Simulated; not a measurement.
# The substitutional impurity K_Mg in MgO (Fm-3m) at charge +1

How does the lattice of MgO (Fm-3m) respond to K_Mg at charge +1, and which states lie at the filling edge? The model is a cell of 54 host atoms with 1 Mg taken out and 1 K put in.

Program: an electronic-structure code. Level of theory: plane-wave PAW DFT, r2SCAN; relaxation and single points of a defect supercell at fixed charge in a uniform background. Results are calculated unless marked as measured.

### Step 1. The structure

The cell holds 54 atoms: 26 Mg, 27 O and 1 K. Its edges and angles: a = 8.925 Å, b = 8.925 Å, c = 8.925 Å, α = 60.0°, β = 60.0°, γ = 60.0°. It derives from MgO (space group Fm-3m). Nearest the centre at fractional (0.667, 0.667, 0.333): K51 at 0.00 Å, O28 at 2.10 Å, O44 at 2.10 Å, O32 at 2.10 Å, O34 at 2.10 Å, O46 at 2.10 Å, O50 at 2.10 Å, Mg9 at 2.98 Å. The cell carries charge +1.

As a file:

```xyz
54
Lattice="0.0000 6.3112 6.3112 6.3112 0.0000 6.3112 6.3112 6.3112 0.0000" Properties=species:S:1:pos:R:3 pbc="T T T"
Mg    0.0000    0.0000    0.0000
O     2.1037    2.1037    2.1037
Mg    2.1037    2.1037    0.0000
O     4.2075    4.2075    2.1037
Mg    4.2075    4.2075    0.0000
O     6.3112    6.3112    2.1037
Mg    2.1037    0.0000    2.1037
O     4.2075    2.1037    4.2075
Mg    4.2075    2.1037    2.1037
O     6.3112    4.2075    4.2075
Mg    6.3112    4.2075    2.1037
O     8.4150    6.3112    4.2075
Mg    4.2075    0.0000    4.2075
O     6.3112    2.1037    6.3112
Mg    6.3112    2.1037    4.2075
O     8.4150    4.2075    6.3112
Mg    8.4150    4.2075    4.2075
O    10.5187    6.3112    6.3112
Mg    0.0000    2.1037    2.1037
O     2.1037    4.2075    4.2075
Mg    2.1037    4.2075    2.1037
O     4.2075    6.3112    4.2075
Mg    4.2075    6.3112    2.1037
O     6.3112    8.4150    4.2075
Mg    2.1037    2.1037    4.2075
O     4.2075    4.2075    6.3112
Mg    4.2075    4.2075    4.2075
O     6.3112    6.3112    6.3112
Mg    6.3112    6.3112    4.2075
O     8.4150    8.4150    6.3112
Mg    4.2075    2.1037    6.3112
O     6.3112    4.2075    8.4150
Mg    6.3112    4.2075    6.3112
O     8.4150    6.3112    8.4150
Mg    8.4150    6.3112    6.3112
O    10.5187    8.4150    8.4150
Mg    0.0000    4.2075    4.2075
O     2.1037    6.3112    6.3112
Mg    2.1037    6.3112    4.2075
O     4.2075    8.4150    6.3112
Mg    4.2075    8.4150    4.2075
O     6.3112   10.5187    6.3112
Mg    2.1037    4.2075    6.3112
O     4.2075    6.3112    8.4150
Mg    4.2075    6.3112    6.3112
O     6.3112    8.4150    8.4150
Mg    6.3112    8.4150    6.3112
O     8.4150   10.5187    8.4150
Mg    4.2075    4.2075    8.4150
O     6.3112    6.3112   10.5187
K     6.3112    6.3112    8.4150
O     8.4150    8.4150   10.5187
Mg    8.4150    8.4150    8.4150
O    10.5187   10.5187   10.5187
```

The host's dielectric constants go in as inputs: 3.24 for the electrons alone, 10.37 with the ions, from a response run on this crystal (DFPT, PBEsol) at that run's own cell.

The cell's shortest repeat is 8.9 Å.

Spin is on, and the cell's moment is fixed at 2 μB.

### Step 2. Relaxing the atoms, r2SCAN

Random displacements of about 0.05 Å break the site symmetry at the start, so that the relaxation can reach a distorted minimum if there is one. Forces are taken at one point at (¼, ¼, ¼). The cell holds 1 electron fewer than the neutral one, with a uniform background that keeps it neutral on the whole. The moment is locked at 2 μB to get this spin state; other moments, where tried, are runs of their own.

File qp1_M2.relax/input.yaml:

```yaml
crystal:
  lattice:
    - [0.0, 2.10374764, 2.10374764]
    - [2.10374764, 0.0, 2.10374764]
    - [2.10374764, 2.10374764, 0.0]
  atoms:
    - { symbol: Mg, position: [0.0, 0.0, 0.0] }
    - { symbol: O, position: [0.5, 0.5, 0.5] }
  supercell: [3, 3, 3]
  defects: [{ substitution: { at: 50, symbol: K } }]
total_charge: 1
basis:
  ecutwfc: 500
  xc_grid: 2
hamiltonian:
  xc: r2scan
  pseudopotentials: { kind: paw, paw: { folder: soft_1 } }
kpoints:
  mp_grid: { grid: [1, 1, 1], shift: [0.25, 0.25, 0.25] }
magnetization:
  spin_polarized: true
  initial_magnetization: 2
  spin_locking: { lock_magnetization: hard }
scf:
  occupations: { method: fixed }
  max_iter: 80
output:
  forces: true
  charged_corrections: { epsilon: 3.24, static_epsilon: 10.37 }
relax:
  f_tol: 0.02
  max_steps: 80
  random_displacement: { amplitude: 0.05, seed: 2226 }
checkpoint:
  write: "../qp1_M2.relax.run"
  compress: false
  write_wavefunctions: true
  write_every: 100000
```

The run is started by

```console
> dft run input.yaml --threads 4 --pin off --max-ram 7536MiB --backend cpu --events-out ev --progress --plain --runs-dir out
```

Numbers of over 12 decimals in the logs are rounded to 6 here.

Output:

```text
[... repeated set-up lines and file paths are left out, and long positions are rounded to six places ...]
Warning: This run holds its total moment fixed (magnetization.spin_locking.lock_magnetization: hard) and mixes its density by anderson or broyden (scf.mixing.algorithm, typed or taken by auto). [...]
Engine: dft, aarch64-unknown-linux-gnu
Pseudopotentials: kind: paw
Pseudopotential: Mg, paw, valence charge 10, recommended cutoff 500 eV (meta_gga), soft_1/Mg.paw
Pseudopotential: O, paw, valence charge 6, recommended cutoff 500 eV (meta_gga), soft_1/O.paw
Pseudopotential: K, paw, valence charge 9, recommended cutoff 500 eV (meta_gga), soft_1/K.paw
Functional definition: r2SCAN
  parameter k0 = 0.174
  parameter k1 = 0.065
  parameter a1 = 4.9479
  exchange = r2scan_x(k0 = k0, k1 = k1, a1 = a1)
  correlation = r2scan_c
Crystal: 54 atoms, lattice volume = 502.776 Å³
Basis set: ecut = 500 eV, 12675 PW (Γ), exchange–correlation on 144×144×144 points (8 copies of the dense FFT grid, shifted against one another)
Bands: 270, of which v1, the nominal top of the filled ones, is band 215 counted from 1 (214 counted from 0)
Symmetry: 1 space group operations
k-points: 1
Non-local potential: Mg, projectors of the file, l = 0: 3, l = 1: 2, l = 2: 1
Non-local potential: O, projectors of the file, l = 0: 2, l = 1: 2, l = 2: 1
Non-local potential: K, projectors of the file, l = 0: 3, l = 1: 2, l = 2: 2
PAW form: soft (Blöchl's): semilocal exchange-correlation on the pseudo side does not see the compensation charge
PAW frozen core: Mg, regenerated for the run's functional (the file was generated under x = pbe(κ = 0.804, μ = 0.219515), c = pbe(β = 0.066725))
PAW frozen core: O, regenerated for the run's functional (the file was generated under x = pbe(κ = 0.804, μ = 0.219515), c = pbe(β = 0.066725))
PAW frozen core: K, regenerated for the run's functional (the file was generated under x = pbe(κ = 0.804, μ = 0.219515), c = pbe(β = 0.066725))
PAW one-centre angular grid: Mg, 302 points (default); XC on 224 Gauss nodes
PAW one-centre angular grid: O, 302 points (default); XC on 160 Gauss nodes
PAW one-centre angular grid: K, 302 points (default); XC on 160 Gauss nodes
Initial density: superposition of atomic densities (chi_scale 0.1, normalization cell, long waves kept (reshape's long-wave potential 0.05 eV rms))
Starting moments: Σ|m| = 2 μB on 54 of 54 sites
Initial wavefunctions: pseudopotential atomic-orbital guess
Functional: x = r2scan, c = r2scan; τ floored in thin density (d = 2e-4 eV/Å³)
SCF iter   1: F=—  HF=-67058.419178 eV  |F-HF|=—  |Δ(HF+E_count)|=         —  Δρ=4.78e-2 (↑3.99e-2 ↓4.78e-2)  dr2=2.70e1  dr2_τ=5.22e-1  dr2_m=2.44e-1  M=2.000 μB ∫|m|=2.057 μB  β_m=1.20  ethr=3.10e-3  ⟨swp⟩=5.0  Hψ=1549  notcnv=0  defer=104
preconditioner: auto → Resta (q_TF=auto, 2.658 Å⁻¹)  ε∞=3.1  [insulator: Δε(μ)=0.247 eV  Ē_g=17.015 eV  n_scr=168 (ndim 8)  ℏωp=24.6 eV  f_vac=0.000  ε∞_Penn≈3.1]
spin=Collinear: Resta preconditioning applied to the charge; magnetization (m = ρ↑ − ρ↓) channel mixes plain (no charge-response kernel on spin).
SCF iter   2: F=—  HF=-67062.104482 eV  |F-HF|=—  |Δ(HF+E_count)|=    3.69e0  Δρ=3.23e-2 (↑3.04e-2 ↓3.23e-2)  dr2=1.10e1  dr2_τ=1.45e-1  dr2_m=4.16e-1  M=2.000 μB ∫|m|=2.310 μB  β_m=1.20  ethr=3.10e-3  ⟨swp⟩=3.0  Hψ=1014  notcnv=0  defer=102  κ⁻¹=1.0e0(r=1)
SCF iter   3: F=—  HF=-67064.491979 eV  |F-HF|=—  |Δ(HF+E_count)|=    2.39e0  Δρ=2.02e-2 (↑1.94e-2 ↓2.02e-2)  dr2=4.95e0  dr2_τ=5.28e-2  dr2_m=1.37e-2  M=2.000 μB ∫|m|=2.313 μB  β_m=1.20  ethr=2.56e-3  ⟨swp⟩=2.0  Hψ=640  notcnv=0  defer=106  κ⁻¹=1.7e-1(r=2)
SCF iter   4: F=—  HF=-67066.704019 eV  |F-HF|=—  |Δ(HF+E_count)|=    2.21e0  Δρ=1.03e-2 (↑8.49e-3 ↓1.03e-2)  dr2=1.03e0  dr2_τ=2.96e-2  dr2_m=6.91e-2  M=2.000 μB ∫|m|=2.280 μB  β_m=1.20  ethr=1.15e-3  ⟨swp⟩=3.0  Hψ=958  notcnv=0  defer=106  κ⁻¹=6.0e-2(r=3)
SCF iter   5: F=—  HF=-67067.235812 eV  |F-HF|=—  |Δ(HF+E_count)|=   5.32e-1  Δρ=5.51e-3 (↑4.71e-3 ↓5.51e-3)  dr2=3.23e-1  dr2_τ=6.55e-3  dr2_m=1.06e-2  M=2.000 μB ∫|m|=2.271 μB  β_m=1.20  ethr=2.39e-4  ⟨swp⟩=2.0  Hψ=667  notcnv=0  defer=106  κ⁻¹=2.0e-2(r=4)
SCF iter   6: F=—  HF=-67067.414814 eV  |F-HF|=—  |Δ(HF+E_count)|=   1.79e-1  Δρ=6.79e-3 (↑2.50e-3 ↓6.79e-3)  dr2=2.87e-1  dr2_τ=7.70e-3  dr2_m=4.94e-2  M=2.000 μB ∫|m|=2.271 μB  β_m=1.20  ethr=7.52e-5  ⟨swp⟩=2.5  Hψ=667  notcnv=0  defer=106  κ⁻¹=7.1e-3(r=5)
SCF iter   7: F=—  HF=-67067.419426 eV  |F-HF|=—  |Δ(HF+E_count)|=   4.61e-3  Δρ=3.37e-3 (↑2.21e-3 ↓3.37e-3)  dr2=9.62e-2  dr2_τ=1.84e-3  dr2_m=6.62e-3  M=2.000 μB ∫|m|=2.264 μB  β_m=1.20  ethr=6.67e-5  ⟨swp⟩=2.0  Hψ=558  notcnv=0  defer=106  κ⁻¹=1.6e-3(r=6)
SCF iter   8: F=—  HF=-67067.439394 eV  |F-HF|=—  |Δ(HF+E_count)|=   2.00e-2  Δρ=1.82e-3 (↑1.05e-3 ↓1.82e-3)  dr2=2.50e-2  dr2_τ=5.22e-4  dr2_m=2.39e-3  M=2.000 μB ∫|m|=2.262 μB  β_m=1.20  ethr=2.24e-5  ⟨swp⟩=2.0  Hψ=639  notcnv=0  defer=106  κ⁻¹=3.3e-4(r=7)
SCF iter   9: F=—  HF=-67067.443105 eV  |F-HF|=—  |Δ(HF+E_count)|=   3.71e-3  Δρ=1.24e-3 (↑6.69e-4 ↓1.24e-3)  dr2=1.05e-2  dr2_τ=2.70e-4  dr2_m=1.49e-3  M=2.000 μB ∫|m|=2.259 μB  β_m=1.20  ethr=5.81e-6  ⟨swp⟩=2.0  Hψ=667  notcnv=0  defer=106  κ⁻¹=2.9e-4(r=8)
SCF iter  10: F=—  HF=-67067.445778 eV  |F-HF|=—  |Δ(HF+E_count)|=   2.67e-3  Δρ=7.18e-4 (↑2.93e-4 ↓7.18e-4)  dr2=3.30e-3  dr2_τ=8.29e-5  dr2_m=4.73e-4  M=2.000 μB ∫|m|=2.259 μB  β_m=1.20  ethr=2.45e-6  ⟨swp⟩=2.0  Hψ=703  notcnv=0  defer=106  κ⁻¹=2.3e-4(r=8)
SCF iter  11: F=—  HF=-67067.446781 eV  |F-HF|=—  |Δ(HF+E_count)|=   1.00e-3  Δρ=5.46e-4 (↑2.59e-4 ↓5.46e-4)  dr2=2.07e-3  dr2_τ=4.53e-5  dr2_m=2.60e-4  M=2.000 μB ∫|m|=2.259 μB  β_m=1.20  ethr=7.68e-7  ⟨swp⟩=2.0  Hψ=602  notcnv=0  defer=104  κ⁻¹=1.4e-4(r=8)
SCF iter  12: F=—  HF=-67067.447556 eV  |F-HF|=—  |Δ(HF+E_count)|=   7.74e-4  Δρ=2.20e-4 (↑1.24e-4 ↓2.20e-4)  dr2=3.33e-4  dr2_τ=8.95e-6  dr2_m=3.66e-5  M=2.000 μB ∫|m|=2.258 μB  β_m=1.20  ethr=4.80e-7  ⟨swp⟩=2.0  Hψ=632  notcnv=0  defer=106  κ⁻¹=7.3e-5(r=8)
SCF iter  13: F=—  HF=-67067.447692 eV  |F-HF|=—  |Δ(HF+E_count)|=   1.36e-4  Δρ=1.27e-4 (↑9.88e-5 ↓1.27e-4)  dr2=1.31e-4  dr2_τ=3.43e-6  dr2_m=7.76e-6  M=2.000 μB ∫|m|=2.258 μB  β_m=1.20  ethr=7.74e-8  ⟨swp⟩=2.0  Hψ=552  notcnv=0  defer=106  κ⁻¹=3.6e-5(r=8)
SCF iter  14: F=—  HF=-67067.447868 eV  |F-HF|=—  |Δ(HF+E_count)|=   1.76e-4  Δρ=5.76e-5 (↑3.57e-5 ↓5.76e-5)  dr2=2.33e-5  dr2_τ=7.14e-7  dr2_m=2.61e-6  M=2.000 μB ∫|m|=2.258 μB  β_m=1.20  ethr=3.05e-8  ⟨swp⟩=2.0  Hψ=660  notcnv=0  defer=106  κ⁻¹=4.2e-5(r=8)
[...]
SCF iter   4: F=—  HF=-67069.913642 eV  |F-HF|=—  |Δ(HF+E_count)|=   6.01e-4  Δρ=4.99e-5 (↑4.84e-5 ↓4.99e-5)  dr2=3.13e-5  dr2_τ=6.04e-7  dr2_m=1.09e-7  M=2.000 μB ∫|m|=2.269 μB  β_m=1.20  ethr=1.62e-8  ⟨swp⟩=2.0  Hψ=550  notcnv=0  defer=99  κ⁻¹=1.2e-2(r=3)
SCF iter   5: F=—  HF=-67069.913649 eV  |F-HF|=—  |Δ(HF+E_count)|=   6.34e-6  Δρ=4.91e-5 (↑2.21e-5 ↓4.91e-5)  dr2=2.04e-5  dr2_τ=4.68e-7  dr2_m=2.21e-6  M=2.000 μB ∫|m|=2.269 μB  β_m=1.20  ethr=7.27e-9  ⟨swp⟩=2.0  Hψ=633  notcnv=0  defer=99  κ⁻¹=2.2e-3(r=4)
SCF iter   6: F=—  HF=-67069.913650 eV  |F-HF|=—  |Δ(HF+E_count)|=   1.13e-6  Δρ=1.25e-5 (↑7.43e-6 ↓1.25e-5)  dr2=1.41e-6  dr2_τ=3.08e-8  dr2_m=1.05e-7  M=2.000 μB ∫|m|=2.269 μB  β_m=1.20  ethr=4.73e-9  ⟨swp⟩=2.0  Hψ=604  notcnv=0  defer=99  κ⁻¹=6.7e-4(r=5)
SCF iter   7: F=—  HF=-67069.913650 eV  |F-HF|=—  |Δ(HF+E_count)|=   1.50e-7  Δρ=5.84e-6 (↑5.59e-6 ↓5.84e-6)  dr2=3.81e-7  dr2_τ=7.58e-9  dr2_m=8.86e-9  M=2.000 μB ∫|m|=2.269 μB  β_m=1.20  ethr=3.27e-10  ⟨swp⟩=2.0  Hψ=536  notcnv=0  defer=99  κ⁻¹=3.5e-4(r=6)
SCF iter   8: F=—  HF=-67069.913650 eV  |F-HF|=—  |Δ(HF+E_count)|=   1.44e-7  Δρ=5.16e-6 (↑3.35e-6 ↓5.16e-6)  dr2=2.51e-7  dr2_τ=4.78e-9  dr2_m=1.55e-8  M=2.000 μB ∫|m|=2.269 μB  β_m=1.20  ethr=8.85e-11  ⟨swp⟩=2.0  Hψ=632  notcnv=0  defer=99  κ⁻¹=3.9e-5(r=7)
SCF iter   9: F=—  HF=-67069.913650 eV  |F-HF|=—  |Δ(HF+E_count)|=   2.77e-8  Δρ=2.78e-6 (↑2.20e-6 ↓2.78e-6)  dr2=6.57e-8  dr2_τ=1.68e-9  dr2_m=4.83e-9  M=2.000 μB ∫|m|=2.269 μB  β_m=1.20  ethr=2.33e-11  ⟨swp⟩=2.0  Hψ=1406  notcnv=0  κ⁻¹=2.6e-5(r=8)
SCF iter  10: F=-67069.913650 eV  HF=-67069.913650 eV  |F-HF|=1.47e-9  |Δ(HF+E_count)|=   2.04e-8  Δρ=9.48e-7 (↑6.46e-7 ↓9.48e-7)  dr2=8.06e-9  dr2_τ=1.99e-10  dr2_m=5.43e-10  M=2.000 μB ∫|m|=2.269 μB  ethr=1.53e-11  ⟨swp⟩=3.0  Hψ=1192  notcnv=0
SCF 6 converged in 10 iterations: F = -67069.913650 eV  dr2 = 8.06e-9
relax step   6: F+E_penalty+E_count = -67069.91365009 eV  Δ(F+E_penalty+E_count) = -4.135e-4 eV  max|allowed force component| = 1.061e-2 eV/Å  Δτ_max = 0.0027 Å  (10 SCF iters, accepted)
NSCF: frozen V_eff on 1 k-points
the band table was solved once a step of the walk had ended and its energy, with any forces and stress, was formed, with the checks that follow a solve (2284 applications of the Hamiltonian). They found nothing against the state; [...]
iter 1 solved again at ethr=1.86e-12 eV; its pass at ethr=3.10e-3 eV (dr2=7.99e-9 eV) is discarded
SCF iter   1: F=—  HF=-67069.913650 eV  |F-HF|=—  |Δ(HF+E_count)|=         —  Δρ=9.46e-7 (↑6.45e-7 ↓9.46e-7)  dr2=8.02e-9  dr2_τ=1.98e-10  dr2_m=5.43e-10  M=2.000 μB ∫|m|=2.269 μB  β_m=1.20  ethr=1.86e-12  ⟨swp⟩=3.0  Hψ=2018  notcnv=0
SCF iter   2: F=-67069.913650 eV  HF=-67069.913650 eV  |F-HF|=2.60e-9  |Δ(HF+E_count)|=   1.91e-9  Δρ=5.39e-7 (↑5.28e-7 ↓5.39e-7)  dr2=2.68e-9  dr2_τ=9.15e-11  dr2_m=1.59e-10  M=2.000 μB ∫|m|=2.269 μB  ethr=1.86e-12  ⟨swp⟩=2.0  Hψ=976  notcnv=0
SCF 7 converged in 2 iterations: F = -67069.913650 eV  dr2 = 2.68e-9
NSCF: frozen V_eff on 1 k-points
the band table was solved once a step of the walk had ended and its energy, with any forces and stress, was formed, with the checks that follow a solve (1594 applications of the Hamiltonian). They found nothing against the state; [...]
SCF converged after 2 iterations
Stability not checked: this state was not tested for a lower state beside it, because the mixer in use, unlike msr1, does not test its closes by its own steps (another_mixer; see scf.mixing.algorithm and scf.lower_state_search)
Magnetization: 2.0000 μB (216.0000 up, 214.0000 down)
Absolute magnetization: 2.2671 μB (∫|ρ↑−ρ↓|, with the PAW one-centre terms)
Spin contamination: 0.0047 ħ² per cell (⟨S²⟩ above its minimum at these occupations)
Per-site moments (μB) at R_I (Å): [(0.000797238, 0.809229), (0.076697, 0.863342), (-0.000374024, 0.866415), [... 51 left out ...]
Free energy (F): -67069.913650 eV
Harris-Foulkes:  -67069.913650 eV  (|F-HF|=2.60e-9)
Internal energy: -67069.913650 eV  (E = F + TS)
E sigma→0 (E₀):  -67069.913650 eV
Fermi energy:    7.651552 (↑ 7.651552, ↓ 7.632588) eV
--- Per-component energies (eV) ---
  E_band       = -8121.245595
  E_kinetic    = 6785.756767
  E_local      = -44739.961862  (includes V_loc(G=0)·N_el)
  E_nonlocal   = 6479.844726
  E_hartree    = 14913.855970
  E_xc         = -2765.882259
  E_vxc        = -3977.425534  (∫ρ·V_xc dr)
  E_paw        = -13151.449742  (= ΣΔE_a)
  E_vpaw       = -2749.967677  (= ΣTr[D̂ρ^β])
  E_aug_tail   = 0.007224  (compensation charges beyond the density's cutoff)
  E_vtau       = 252.788581  (kinetic-family band-sum trace: ∫τ·v_τ [+ j·A + Jᵃ·Aᵃ] dr)
  E_ewald      = -34590.344469
  E_core_change = -1.740005  (= ΣΔE_core)
  E_smearing   = -0.000000  (= −TS)
  E_closure    = 0.000000  (closes the sum)
  E_deformation_potential = 18.647174  (in the stress; not in F)
  Σ components = -67069.913650   (vs F -67069.913650, Δ=0.00e0)
--- Forces (eV/Å), atoms counted from 1 ---
  atom   1  Mg    -0.00028610    -0.00215683     0.00142976
  atom   2  O      0.00042585     0.00169113    -0.00544398
  [... 25 atoms left out ...]
  atom  28  O      0.00352418     0.00104449     0.00575247
  [... 3 atoms left out ...]
  atom  32  O      0.00288734     0.00299588    -0.00217111
  [... 1 atom left out ...]
  atom  34  O      0.00460098     0.00462707     0.00696182
  atom  35  Mg     0.00221609     0.00249902     0.00791590
  [... 8 atoms left out ...]
  atom  44  O     -0.00397408     0.00243702    -0.00141876
  [... 1 atom left out ...]
  atom  46  O      0.00086008    -0.00038091     0.00736390
  atom  47  Mg     0.00078856     0.00512850     0.00113044
  [... 2 atoms left out ...]
  atom  50  O      0.00221912     0.00611410    -0.00551201
  atom  51  K     -0.00609119    -0.00489862    -0.00449316
  [... 1 atom left out ...]
  atom  53  Mg    -0.00059257    -0.00848999    -0.00130890
  [... 1 atom left out ...]
  max |Σ_I F_I| component: 1.02e-2 eV/Å
--- Charged-cell corrections in eV (Makov–Payne, q = +1.000 e, ε = 10.370) ---
  F (periodic)     = -67069.913650  (uncorrected; the corrections below are reported, never added to it)
  E_corr1          = +0.252188  (monopole, q²α_M/2εL)
  F Makov-Payne    = -67069.661462  (F + E_corr1; no measured alignment; for a localised charge, not one spread in a band: unchecked)
  no potential alignment in this run, which stands beside a crystal: run the host's input off dft write-host-input, and read the two finished runs by dft place-levels (neither reads a slab, a wire or a sheet, whose cell leaves a vacuum)
--- Band table (eV) ---
  k-point 0 ↑: bands = ["-67.1171", "-67.1153", "-67.1150", "-67.1122", [... 262 left out ...] "21.5547", "21.5552", "21.6471", "21.6977"]
  k-point 0 ↓: bands = ["-67.1179", "-67.1161", "-67.1158", "-67.1130", [... 262 left out ...] "21.6397", "21.6401", "21.6885", "21.7610"]
--- Relaxed structure (6 steps of the walk, 6 accepted, 0 SCFs on fresh bases) ---
  F+E_penalty+E_count = -67069.91365009 eV   max|allowed force component| = 1.061e-2 eV/Å
  atoms:
    - { symbol: Mg, position: [0.003503, 0.003767, -0.002731] }
    - { symbol: O, position: [0.166590, 0.166979, 0.165630] }
    [... 25 atoms left out ...]
    - { symbol: O, position: [0.484971, 0.485160, 0.516701] }
    [... 3 atoms left out ...]
    - { symbol: O, position: [0.485055, 0.850323, 0.151535] }
    [... 1 atom left out ...]
    - { symbol: O, position: [0.482636, 0.848201, 0.514699] }
    - { symbol: Mg, position: [0.330757, 0.666642, 0.668740] }
    [... 8 atoms left out ...]
    - { symbol: O, position: [0.849945, 0.485396, 0.151656] }
    [... 1 atom left out ...]
    - { symbol: O, position: [0.847923, 0.482887, 0.514846] }
    - { symbol: Mg, position: [0.666372, 0.331134, 0.668706] }
    [... 2 atoms left out ...]
    - { symbol: O, position: [0.848016, 0.848456, 0.149217] }
    - { symbol: K, position: [0.666541, 0.666848, 0.333233] }
    [... 1 atom left out ...]
    - { symbol: Mg, position: [0.666036, 0.666150, 0.670015] }
    [... 1 atom left out ...]
```

Wall time 3.6 min (4 threads of Arm Neoverse V1, shared host); peak memory 2.4 GiB; 14 min of CPU time.

Step by step:

| step | energy less that of the first step (eV) | largest force component (eV/Å) |
| --- | --- | --- |
| 1 | 0.0000 | 4.2252 |
| 2 | -1.9762 | 1.7983 |
| 3 | -2.4548 | 0.1148 |
| 4 | -2.4561 | 0.1273 |
| 5 | -2.4653 | 0.0228 |
| 6 | -2.4658 | 0.0106 |

The atoms that moved most (Å, from the sites as typed, ahead of the random displacement, the mean shift of all atoms taken out):

| atom | dx | dy | dz | length |
| --- | --- | --- | --- | --- |
| O50 | -0.014 | -0.015 | 0.189 | 0.190 |
| O46 | -0.014 | 0.188 | -0.015 | 0.190 |
| O28 | 0.013 | 0.013 | -0.188 | 0.189 |
| O34 | 0.187 | -0.014 | -0.015 | 0.188 |
| O32 | 0.012 | -0.187 | 0.014 | 0.188 |
| O44 | -0.186 | 0.013 | 0.014 | 0.187 |
| Mg1 | 0.007 | 0.008 | 0.047 | 0.048 |
| Mg11 | 0.006 | 0.047 | 0.008 | 0.048 |

The largest force component ends at 0.0106 eV/Å, within the tolerance of 0.02 eV/Å. The energy fell by 2.47 eV, counted from the randomly displaced start.

Neighbours of K51 at the end:

| atom | distance (Å) |
| --- | --- |
| O34 | 2.290 |
| O46 | 2.291 |
| O44 | 2.291 |
| O50 | 2.292 |
| O32 | 2.292 |
| O28 | 2.293 |
| Mg47 | 2.995 |
| Mg37 | 2.996 |
| Mg13 | 2.996 |
| Mg21 | 2.996 |
| Mg35 | 2.996 |
| Mg9 | 2.996 |
| Mg39 | 3.000 |
| Mg53 | 3.001 |
| Mg15 | 3.001 |
| Mg33 | 3.002 |

(Continued in part 2 of 2.)

[Logs are printed without paths, hosts, clocks, repeated set-up lines and the standing remarks that a program may print on its own settings, such as how far it seeks lower states.]

[Hosts, paths, dates, database ids (printed as entryN), source tags and the programs' standing remarks are cut or masked in the printed files.]

[A defect's name tells the site on which it was built; relaxed atoms can leave that site.]

[For some hosts the program warned that the k-mesh of the response run may be too coarse for force constants and the static dielectric constant; such warnings are not shown here.]
